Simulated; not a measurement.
# Angle-resolved view of the (001) face of hcp Re (8-atom slab), part 2 of 2

How far below the vacuum do the levels of the (001) face of hcp Re (8-atom slab) lie, and where along the normal do they sit? Spin–orbit coupling is left out of the bands unless a step names it.

DFT, PBEsol, plane-wave PAW, default files, scalar-relativistic.

So far, work function, upper face (eV): step 2 (relaxing the atoms) 5.01.

### Step 3. Layer-resolved bands, DOS and potential (continued)

A(k,E), total over k along the path and E. Zero: Fermi level.

Values in eV⁻¹, 12 rows by 16 columns, each cell a mean:
```
 1.9  1.5  1.8  4.4  3.7  3.3  4.4  4.1  3.6  4.6  1.6  2.6  2.7  3.1  2.2  2.0
 3.3  2.7  1.6  4.1  7.2  5.4  2.7  3.9  6.1  4.1  3.9  4.3  4.3  4.2  4.2  3.2
 1.8  4.0  5.3  3.7  6.9  9.9  8.8  9.3  9.9  7.8  6.6  5.1  3.6  3.1  3.3  2.1
 6.6  5.5  4.8  4.8  5.7  9.5 14.7 12.3  6.5  4.3  5.6  3.8  3.5  3.5  3.8  6.2
 5.2  5.2  4.9  4.9  4.5  6.0  4.2  5.3  5.6  4.0  1.5  1.0  1.2  2.4  4.5  5.2
 3.5  3.9  4.6  4.1  5.4  2.2  0.7  1.2  4.0  5.0  3.3  2.1  1.8  2.6  4.0  3.6
 7.1  6.5  6.0  6.0  2.3  0.4  0.3  0.3  1.0  3.3  3.8  3.6  3.3  3.5  4.5  7.0
 6.8  4.4  3.7  4.0  1.1  0.2  0.2  0.2  0.4  1.3  2.5  3.2  3.4  3.2  4.9  6.6
 2.6  5.3  4.7  2.2  3.0  0.4  0.2  0.3  1.5  4.0  4.2  3.0  2.4  4.1  5.1  2.9
 0.4  0.5  2.1  2.0  2.0  2.8  0.7  1.6  3.2  1.7  2.8  5.2  6.0  5.2  1.8  0.4
 0.2  0.2  0.4  2.0  1.4  2.3  4.0  3.3  1.5  1.7  2.9  2.6  2.7  1.3  0.3  0.2
 0.1  0.1  0.1  0.9  1.5  1.2  1.4  1.3  1.2  1.9  0.5  0.3  0.3  0.2  0.1  0.1
```
Columns: k along the path (Å⁻¹) from 0 to 3.59; rows upwards: E (eV) from -7.7 to 0.772.

A(k,E), top over k along the path and E. Zero: Fermi level.

Ten even steps from '_' (0.02 eV⁻¹) to '@' (4.30 eV⁻¹), each cell a mean:
```
__________::--::......::::::......--::____............______
____________::==::..::::..::::..::::..__..........::::..____
......______::==++==--..__..::----::....::::::::..::--::....
____......::::::==++--::::::--++++--::--::::::::::....::____
__....----::..::==****++==++++####++==------::::::::::::::__
==++++--::::::::--++##%%%%%%##**----==++==--::..::::::--====
++--::--::::::::----++%%@@%%++--::::::--::::::::::::..::--++
==--::::::::::----::====--====::::::::..________..::....--==
....::::::::--::..----......::--::::..____________..::::::..
____..::----::..--::..______..::--::......................__
::::::::::::::--::..__________....::::........__....::::::::
====--------==::..______________......::..............::--==
--------------..__________________....::..........::::--==--
==--::....::::..______________________..::::::::::::::----==
::--==--::....::__________________..::..__..........::::::::
....::--::......::______________..::::--::........::--::....
________......__::..__________..::......::----------::..____
__________....____::..______..::..__....::::------::..______
____________..______::::..::::..____....::::::::..__________
____________....______..::::..______....____________________
______________..__________________....______________________
________________________________....________________________
```
Columns: k along the path (Å⁻¹) from 0 to 3.59; rows upwards: E (eV) from -7.7 to 0.772.

A(k,E), middle over k along the path and E. Zero: Fermi level.

Ten even steps from '0' (0.03 eV⁻¹) to '9' (6.74 eV⁻¹), each cell a mean:
```
110001111111221112100012111111
110000222122222222101111111111
231000123221111232112222222222
002211233332223433232222221000
000222114544444454333211111000
001132223565555522232111111200
112222222358986321222221111221
654343322244444322210001122246
122211211332122321100000002221
001111113210001233211100011110
222222232100000122221100012222
244323431000000012212211111232
432333310000000001222222222344
531112210000000000012111111335
234321110000000000100111112222
123531011000000002221000022221
000121101100000021112221232200
000002000210000210111233322000
000001100121112100013333320000
000000100001221000121011000000
000000000000000000100000000000
000000010000000001000000000000
```
Columns: k along the path (Å⁻¹) from 0 to 3.59; rows upwards: E (eV) from -7.7 to 0.772.

Peaks of A(k,E) at the labelled points: for each region the eleven nearest the zero at most, each over 6 % of that point's highest, and the highest may be left out; weight and spread sum the levels within three half widths or 0.3 eV, so near peaks share levels. Peaks of the spectral function, the first 40 of 55 rows:

```csv
point,weight on,E (eV),A (1/eV),weight near the peak,rms spread of levels (eV)
K,total,-4.84,4.167,5,0.274
K,total,-4.46,9.715,9,0.244
K,total,-4.3,9.687,8,0.175
K,total,-3.56,7.767,5,0.122
K,total,-2.08,12.33,6,0.051
K,total,-1.54,9.531,4,0.012
K,total,-0.06,6.057,3,0.053
K,total,0.62,2.655,1,0
K,top,-4.86,1.1,1.028,0.243
K,top,-4.32,2.124,1.589,0.17
K,top,-3.6,2.661,1.692,0.194
K,top,-2.06,2.154,0.988,0.061
K,top,-1.54,4.289,1.946,0.012
K,top,-0.08,1.115,0.496,0.035
K,top,0.62,0.568,0.212,0
K,middle,-5.16,1.681,0.799,0.126
K,middle,-4.48,4.405,3.391,0.197
K,middle,-4.16,4.226,3.695,0.183
K,middle,-3.4,2.853,1.425,0.076
K,middle,-2.1,5.933,2.911,0.039
K,middle,-0.04,2.79,1.44,0.056
K,middle,0.62,1.116,0.425,0
Γ,total,-6.62,6.448,4,0.158
Γ,total,-1.72,20.99,14,0.152
Γ,total,0.44,6.554,4,0.181
Γ,top,-6.6,1.853,1.044,0.143
Γ,top,-1.7,5.155,3.547,0.156
Γ,top,-1.44,4.366,4.901,0.261
Γ,top,-0.5,0.909,0.468,0.177
Γ,top,0.48,1.518,0.987,0.182
Γ,middle,-6.66,2.158,1.355,0.151
Γ,middle,-1.74,8.132,5.499,0.179
Γ,middle,-0.84,3.391,2.514,0.253
Γ,middle,0.42,2.717,1.489,0.172
M,total,-3.48,2.983,2,0.17
M,total,-2.8,2.59,1,0
M,total,-1.7,4.32,3,0.144
M,total,-0.94,4.656,4,0.225
M,total,-0.5,5.731,5,0.258
M,total,-0.2,5.479,4,0.159
```

The DOS has structure finer than the step of the table below, so its rows give means over 0.5 eV, whole bins alone (the curve runs from -11.5 to 0.475 eV). Peaks (eV: height): total -5.33: 8.74, -3.62: 8.63, -2.02: 10.7, -1.32: 13.5; Re 5d -5.12: 7.09, -3.73: 8.00, -2.12: 9.77, -1.32: 12.3; Re 6s -8.22: 0.741, -6.12: 2.00, -1.02: 0.745; Re 6p* -3.23: 0.258, -0.23: 0.649.

* holds the states left over by the projection beside any projected weight of its own. The DOS by E, zero at the Fermi level; means over each step; values in states/eV/cell:

```csv
E (eV),total,Re 5d,Re 6s,Re 6p*
-10.5,0,0,0,0
-10.0,0.0123,0,0.0122,6.6e-5
-9.5,0.177,4.3e-4,0.175,0.00171
-9.0,0.370,0.00346,0.360,0.00640
-8.5,0.524,0.0136,0.498,0.0128
-8.0,0.660,0.0334,0.608,0.0194
-7.5,0.952,0.0928,0.828,0.0309
-7.0,1.29,0.244,1.00,0.0421
-6.5,3.53,1.89,1.58,0.0666
-6.0,5.77,3.93,1.74,0.0938
-5.5,7.63,6.01,1.50,0.121
-5.0,7.72,6.59,0.995,0.135
-4.5,6.15,5.48,0.533,0.139
-4.0,7.60,7.03,0.374,0.187
-3.5,8.27,7.54,0.491,0.244
-3.0,7.01,6.29,0.496,0.228
-2.5,6.32,5.78,0.370,0.173
-2.0,10.0,9.22,0.518,0.297
-1.5,11.3,10.4,0.570,0.369
-1.0,12.5,11.3,0.712,0.502
-0.5,10.1,8.83,0.670,0.570
0.0,6.33,5.45,0.409,0.472
```

Sums over each group's atoms; a table of it gives point samples, which can step over narrow peaks. Table of DOS of the group by E, zero at the Fermi level; 7 of 10 lines; values in states/eV:

```
E (eV)  other layers: Re 5d  middle: Re 5d  layer 3: Re 5d  layer 1: Re 5d  layer 2: Re 5d  other layers: Re 6s  middle: Re 6s
-11.47                    0              0               0               0               0                    0              0
-11.07                    0              0               0               0               0                    0              0
-10.47                    0              0               0               0               0                    0              0
-10.07                    0              0               0               0               0               7.0e-5         1.2e-4
 -9.68               3.1e-5         1.7e-5          7.3e-6          1.3e-5          1.0e-5               0.0316         0.0528
 -9.07               7.4e-4         5.1e-4          2.4e-4          2.0e-4          3.0e-4                0.106         0.0654
 -8.68              0.00215        0.00213          7.0e-4          6.5e-4          8.1e-4                0.132          0.105
 -8.07              0.00770        0.00729         0.00298         0.00197         0.00275                0.170          0.155
 -7.67               0.0246         0.0215          0.0108         0.00632         0.00749                0.294          0.236
 -7.28               0.0490         0.0396          0.0212          0.0125          0.0153                0.366          0.228
 -6.67                0.258          0.263           0.119          0.0550          0.0848                0.528          0.373
 -6.28                 1.04           1.04           0.461           0.176           0.399                0.652          0.577
 -5.88                 1.59           1.18           0.627           0.294           0.672                0.591          0.345
 -5.28                 2.62           1.85           0.846           0.681            1.09                0.572          0.305
 -4.88                 2.35           1.56           0.680           0.668            1.00                0.308          0.209
 -4.47                 1.98           1.36           0.629           0.613           0.739                0.181          0.126
 -3.88                 2.65           2.11           0.964           0.776           0.906                0.142         0.0654
 -3.48                 2.87           1.74            1.05           0.938           0.874                0.198          0.125
 -3.08                 2.54           1.95            1.09           0.635           0.817                0.215          0.108
 -2.48                 2.17           1.14           0.678           0.741           0.749                0.147         0.0551
 -2.08                 3.39           2.98            1.35            1.02            1.02                0.217          0.129
 -1.48                 4.43           2.16            1.21            2.09            1.13                0.229          0.128
 -1.07                 4.53           2.56            1.15            2.01            1.38                0.276          0.184
 -0.68                 3.75           2.47            1.21            1.37            1.17                0.259          0.120
 -0.07                 2.34           1.63           0.870           0.803           0.665                0.181          0.121
  0.33                 1.68           1.07           0.638           0.603           0.435                0.135         0.0543
```

This run's widths, added to any smearing of the DOS itself: Gaussian 0.2 eV, Lorentzian 0.05 eV. Intensity against binding energy, zero at the Fermi level; values in % of the maximum within 13 eV:

```
binding energy (eV)  21.2 eV  40.8 eV  900 eV  1486.7 eV  9251.7 eV
               -1.0    0.474    0.437   0.484      0.486      0.496
               -0.5     1.02    0.938    1.04       1.05       1.07
                0.0     26.6     23.9    27.3       27.4       28.1
                0.5     70.1     63.8    71.7       72.1       73.6
                1.0     91.9     88.4    92.8       93.0       93.6
                1.5     86.9     85.2    87.2       87.3       87.2
                2.0     74.9     65.1    77.1       77.8       78.5
                2.5     45.7     42.3    46.6       46.8       47.2
                3.0     51.4     44.1    53.2       53.7       54.8
                3.5     60.6     54.2    62.1       62.5       63.2
                4.0     55.6     48.4    57.2       57.6       58.0
                4.5     43.4     38.9    44.6       44.9       46.1
                5.0     53.1     47.0    55.1       55.5       58.2
                5.5     47.4     41.4    50.0       50.4       55.4
                6.0     30.1     25.0    33.0       33.4       39.9
                6.5     15.0     11.6    17.4       17.7       23.9
                7.0     2.34     1.90    3.52       3.60       7.53
                7.5     1.06    0.867    2.02       2.08       5.42
                8.0    0.480    0.401    1.13       1.16       3.44
                8.5    0.283    0.238   0.837      0.864       2.82
                9.0    0.165    0.138   0.566      0.586       2.01
                9.5    0.106   0.0897   0.303      0.315       1.02
               10.0   0.0767   0.0673  0.0949     0.0963      0.156
               10.5   0.0639   0.0564  0.0702     0.0709     0.0880
               11.0   0.0546   0.0483  0.0590     0.0595     0.0707
               11.5        -   0.0420  0.0507     0.0512     0.0594
```

Maxima picked by a test of local sharpness, so broad peaks and shoulders can be missing; peaks within 0.45 eV of a curve's cut are left out. Valence peaks, by row:

```
photon energy (eV)  binding energy (eV)  height (% of the maximum within 13 eV)  main shell  its share (%)
              21.2                  5.2                                   55.74       Re 5d          99.75
              21.2                 3.65                                   62.47       Re 5d          99.81
              21.2                 2.05                                   75.49       Re 5d           99.8
              21.2                 1.25                                     100       Re 5d          99.78
              40.8                  5.2                                   49.09       Re 5d          99.82
              40.8                 3.65                                   55.32       Re 5d          99.89
              40.8                    2                                   65.33       Re 5d          99.88
              40.8                  1.3                                     100       Re 5d          99.89
               900                  5.2                                   58.24       Re 5d          97.13
               900                 3.65                                   64.08       Re 5d          98.96
               900                 2.05                                   77.83       Re 5d          98.95
               900                 1.25                                     100       Re 5d          98.93
              1487                  5.2                                   58.68       Re 5d          97.05
              1487                 3.65                                   64.54       Re 5d          98.92
              1487                 2.05                                   78.49       Re 5d          98.91
              1487                 1.25                                     100       Re 5d          98.88
              9252                 5.25                                      63       Re 5d          87.98
              9252                 3.65                                   65.09       Re 5d          95.66
              9252                 2.05                                   79.29       Re 5d          95.67
              9252                 1.25                                     100       Re 5d          95.51
```

The planar mean, electrostatic potential oscillates, so the rows of the table below give means over windows of 2.22 Å about each position, cut where the curve ends. Its maxima inside the range that stand out by 2 % of the span (Å: eV): 8.1: -3.51, 10.4: -1.45, 12.6: -2.57, 14.8: -2.06, 17.0: -2.57, 19.2: -1.45, 21.5: -3.51. Its minima: 7.1: -24.1, 9.2: -24.3, 11.5: -24.3, 13.6: -24.1, 16.0: -24.1, 18.1: -24.3, 20.4: -24.3, 22.5: -24.1.

From the Fermi level. The planar mean, electrostatic potential by z; means over each step:

```csv
z (Å),"planar mean, electrostatic potential (eV)"
1.11,5.04
3.33,5.03
5.55,0.994
7.77,-14.4
9.99,-12.6
12.21,-13.8
14.43,-13.2
16.65,-13.8
18.87,-12.6
21.09,-14.6
23.31,-7.92
25.53,4.95
27.75,5.04
```

Shapes are the site's partial DOS without matrix elements, which overweights lines from ligand s bands. Intensity, Re L-beta5 against emission energy less the core level's binding energy, zero at the Fermi level; read off at these points:

emission energy less the core level's binding energy (eV), intensity, Re L-beta5 (% of the unpolarised maximum) and a bar from the least value:
```
   -11.50       12.2 
   -11.00       13.8 #
   -10.50       15.7 #
   -10.00       18.0 ##
    -9.50       20.9 ###
    -9.00       24.4 ####
    -8.50       28.7 ######
    -8.00       33.9 #######
    -7.50       40.2 ##########
    -7.00       47.6 ############
    -6.50       55.7 ###############
    -6.00       64.2 ##################
    -5.50       72.5 #####################
    -5.00       80.0 #######################
    -4.50       86.5 #########################
    -4.00       91.8 ###########################
    -3.50       95.9 #############################
    -3.00       98.6 ##############################
    -2.50       99.9 ##############################
    -2.33      100.0 ##############################
    -2.00       99.4 ##############################
    -1.50       96.6 #############################
    -1.00       91.0 ###########################
    -0.50       82.8 ########################
     0.00       72.9 #####################
     0.50       62.5 #################
     1.00       52.6 ##############
```

Sums over each group's atoms; left-over states aren't shared out by site. Site centres, by row:

| group | element | shell | occupied states | centre of occupied part (eV) | centre up to the window's top (eV) |
| --- | --- | --- | --- | --- | --- |
| layer 1 | Re | 6s | 0.9535 | -4.24 | -4.071 |
| layer 1 | Re | 5d | 5.885 | -2.48 | -2.343 |
| layer 2 | Re | 6s | 0.8631 | -5.455 | -5.346 |
| layer 2 | Re | 5d | 5.856 | -3.029 | -2.901 |
| layer 3 | Re | 6s | 0.8855 | -5.253 | -5.167 |
| layer 3 | Re | 5d | 5.873 | -2.902 | -2.734 |
| middle | Re | 6s | 1.752 | -5.325 | -5.222 |
| middle | Re | 5d | 11.78 | -2.944 | -2.793 |
| other layers | Re | 6s | 2.702 | -4.96 | -4.832 |
| other layers | Re | 5d | 17.61 | -2.803 | -2.658 |

Window up to 0.5 eV. Shell moments, by row:

```csv
element,shell,occupied states an atom,centre of occupied part (eV),rms width of occupied part (eV),centre up to the window's top (eV),rms width up to the window's top (eV)
Re,6s,0.8946,-5.049,2.437,-4.927,2.538
Re,6p*,0.221,-2.401,1.99,-2.071,2.064
Re,5d,5.876,-2.839,1.816,-2.692,1.891
```

The spectra weight each projected shell by its atomic cross section (Dirac–Hartree–Slater) and angular factor, for unpolarised light with the analyser at 54.7° from the beam. Broadening, on top of any smearing of the DOS itself: a Gaussian of 0.2 eV and a Lorentzian of 0.05 eV plus 0 times the binding energy (full widths), Fermi edge at 300 K. Each atom is damped by exp[−depth/(λ cos θ)], θ = 30° from the normal, λ from the universal curve. Curves are cut 10 eV under the photon energy, above any shell that the free atom's threshold puts out of reach, or at the lower edge of the window: 11.2 eV at 21.2 eV, 11.6 eV at 40.8 eV, 11.6 eV at 900 eV, 11.6 eV at 1486.7 eV and 11.6 eV at 9251.7 eV. A star in tables and legends marks shells that hold the states left over by the projection (2.1 % of the filled ones), a stand-in for orbitals that the files don't project on. Dipole terms alone, which is rough above 3 keV; no background, satellites or final-state effects.

Share of each shell in the spectrum's area (%), by photon energy:

| shell | 21.2 eV | 40.8 eV | 900 eV | 1486.7 eV | 9251.7 eV |
| --- | --- | --- | --- | --- | --- |
| Re 6s | 0.1 | 0.1 | 2.2 | 2.3 | 9.3 |
| Re 5d | 99.7 | 99.8 | 97.6 | 97.5 | 90.1 |

Cross sections used, in Mb an electron:

| shell | 21.2 eV | 40.8 eV | 900 eV | 1486.7 eV | 9251.7 eV |
| --- | --- | --- | --- | --- | --- |
| Re 6s | 0.043 | 0.013 | 5.8e-4 | 2.6e-4 | 1.0e-5 |
| Re 5d | 5.4 | 2.1 | 0.0038 | 0.0017 | 1.5e-5 |

Regions along c: top from 19.2 to 26.5 Å, middle from 11.6 to 18.0 Å.

States with weight above 0.08 nearest the zero at K of the zone, within the window kept, -7.9 to 0.8 eV (levels that the program groups as degenerate share a row):

```csv
E (eV),"weight, total","weight, top","weight, middle"
-2.15,2.00,0.47,0.98
-2.09,2.00,0.03,1.56
-2.02,2.00,0.48,0.37
-1.54,1.00,0.47,0.02
-1.54,1.00,0.48,0.02
-1.52,2.00,1.00,0.00
-0.10,1.00,0.20,0.32
-0.08,1.00,0.24,0.40
0.02,1.00,0.05,0.71
0.63,1.00,0.21,0.42
```

States with weight above 0.08 nearest the zero at Γ of the zone, within the window kept, -7.9 to 0.8 eV (levels that the program groups as degenerate share a row):

```csv
E (eV),"weight, total","weight, top","weight, middle"
-1.67,2.00,0.38,0.83
-1.47,2.00,0.57,0.59
-1.40,1.00,0.35,0.24
-1.37,1.00,0.36,0.21
-1.24,2.00,0.72,0.54
-1.01,2.00,0.63,0.39
-0.82,2.00,0.24,1.12
-0.46,1.00,0.23,0.46
0.42,2.00,0.25,1.14
0.51,1.00,0.43,0.07
```

States with weight above 0.08 nearest the zero at M of the zone, within the window kept, -7.9 to 0.8 eV (levels that the program groups as degenerate share a row):

```csv
E (eV),"weight, total","weight, top","weight, middle"
-1.70,1.00,0.32,0.26
-1.52,1.00,0.34,0.18
-1.01,1.00,0.34,0.32
-0.89,1.00,0.33,0.23
-0.52,1.00,0.08,0.66
-0.49,1.00,0.23,0.30
-0.21,1.00,0.34,0.25
-0.17,1.00,0.19,0.47
0.55,1.00,0.22,0.46
0.67,1.00,0.24,0.44
```

The largest force component on a free atom is 0.058 eV/Å, a little over the usual target of 0.03 eV/Å. At the Fermi level the DOS is 6.08 states/eV a cell, and on the broadened curves Re 5d holds 86 % of the total there.

### Step 4. What came out

* work function: 5.04 eV
* states held at the top: -1.52 eV at K (50 % on each face); -1.54 eV at K (48 % on each face); -1.54 eV at K (48 % on each face)
* Re 5d centre of the filled part above −10 eV, from the plotted curve, middle: -2.94 eV
* Re 5d centre of the filled part above −10 eV, from the plotted curve, layer 3: -2.89 eV
* Re 5d centre of the filled part above −10 eV, from the plotted curve, layer 1: -2.47 eV

What this shows: The Fermi level of the (001) face of hcp Re (8-atom slab) lies 5.04 eV below the vacuum. 3 levels of weight over 0.3 between −3.0 and 0.8 eV at the labelled points keep to the outer layers (over 36 % in the top region, under 6 % in the middle), as surface states do (in so thin a slab a quantum-well level with a node in the middle can look the same); of these the nearest to the zero is at -1.52 eV (K). At 21.2 eV the valence spectrum has its highest listed peaks within 10.8 eV at 1.2 eV (Re 5d), 2.0 eV (Re 5d), 3.6 eV (Re 5d) and 5.2 eV (Re 5d). At 1486.7 eV the valence spectrum has its highest listed peaks within 11.2 eV at 1.2 eV (Re 5d), 2.0 eV (Re 5d), 3.6 eV (Re 5d) and 5.2 eV (Re 5d). The shell named is the one with most of the intensity, cross sections included, not always the one with most states there. Small or evenly spaced maxima in the DOS and spectra can be ripples of the k-mesh or the slab's few quantum-well levels. Spin–orbit coupling is left out, which matters for the heavy atoms here.

Run times and hardware (PBEsol, Re, 8 atoms, cutoff 420 eV), all on 4 threads of Arm Neoverse V1, shared host:

| run | k-mesh | wall time |
| --- | --- | --- |
| relaxation of atoms | 12×12×1 | 19 s |
| SCF, states at listed k-points, fields at the nuclei and DOS | 18×18×1 | 21 s |

[Logs are printed without paths, hosts, clocks, repeated set-up lines and the standing remarks that a program may print on its own settings, such as how far it seeks lower states.]

[Hosts, paths, dates, database ids (printed as entryN), source tags and the programs' standing remarks are cut or masked in the printed files.]

[Maps of the electrostatic potential energy from the program leave out the sawtooth potential of an applied field or a dipole correction, so their vacuum need not be flat; work functions include it.]
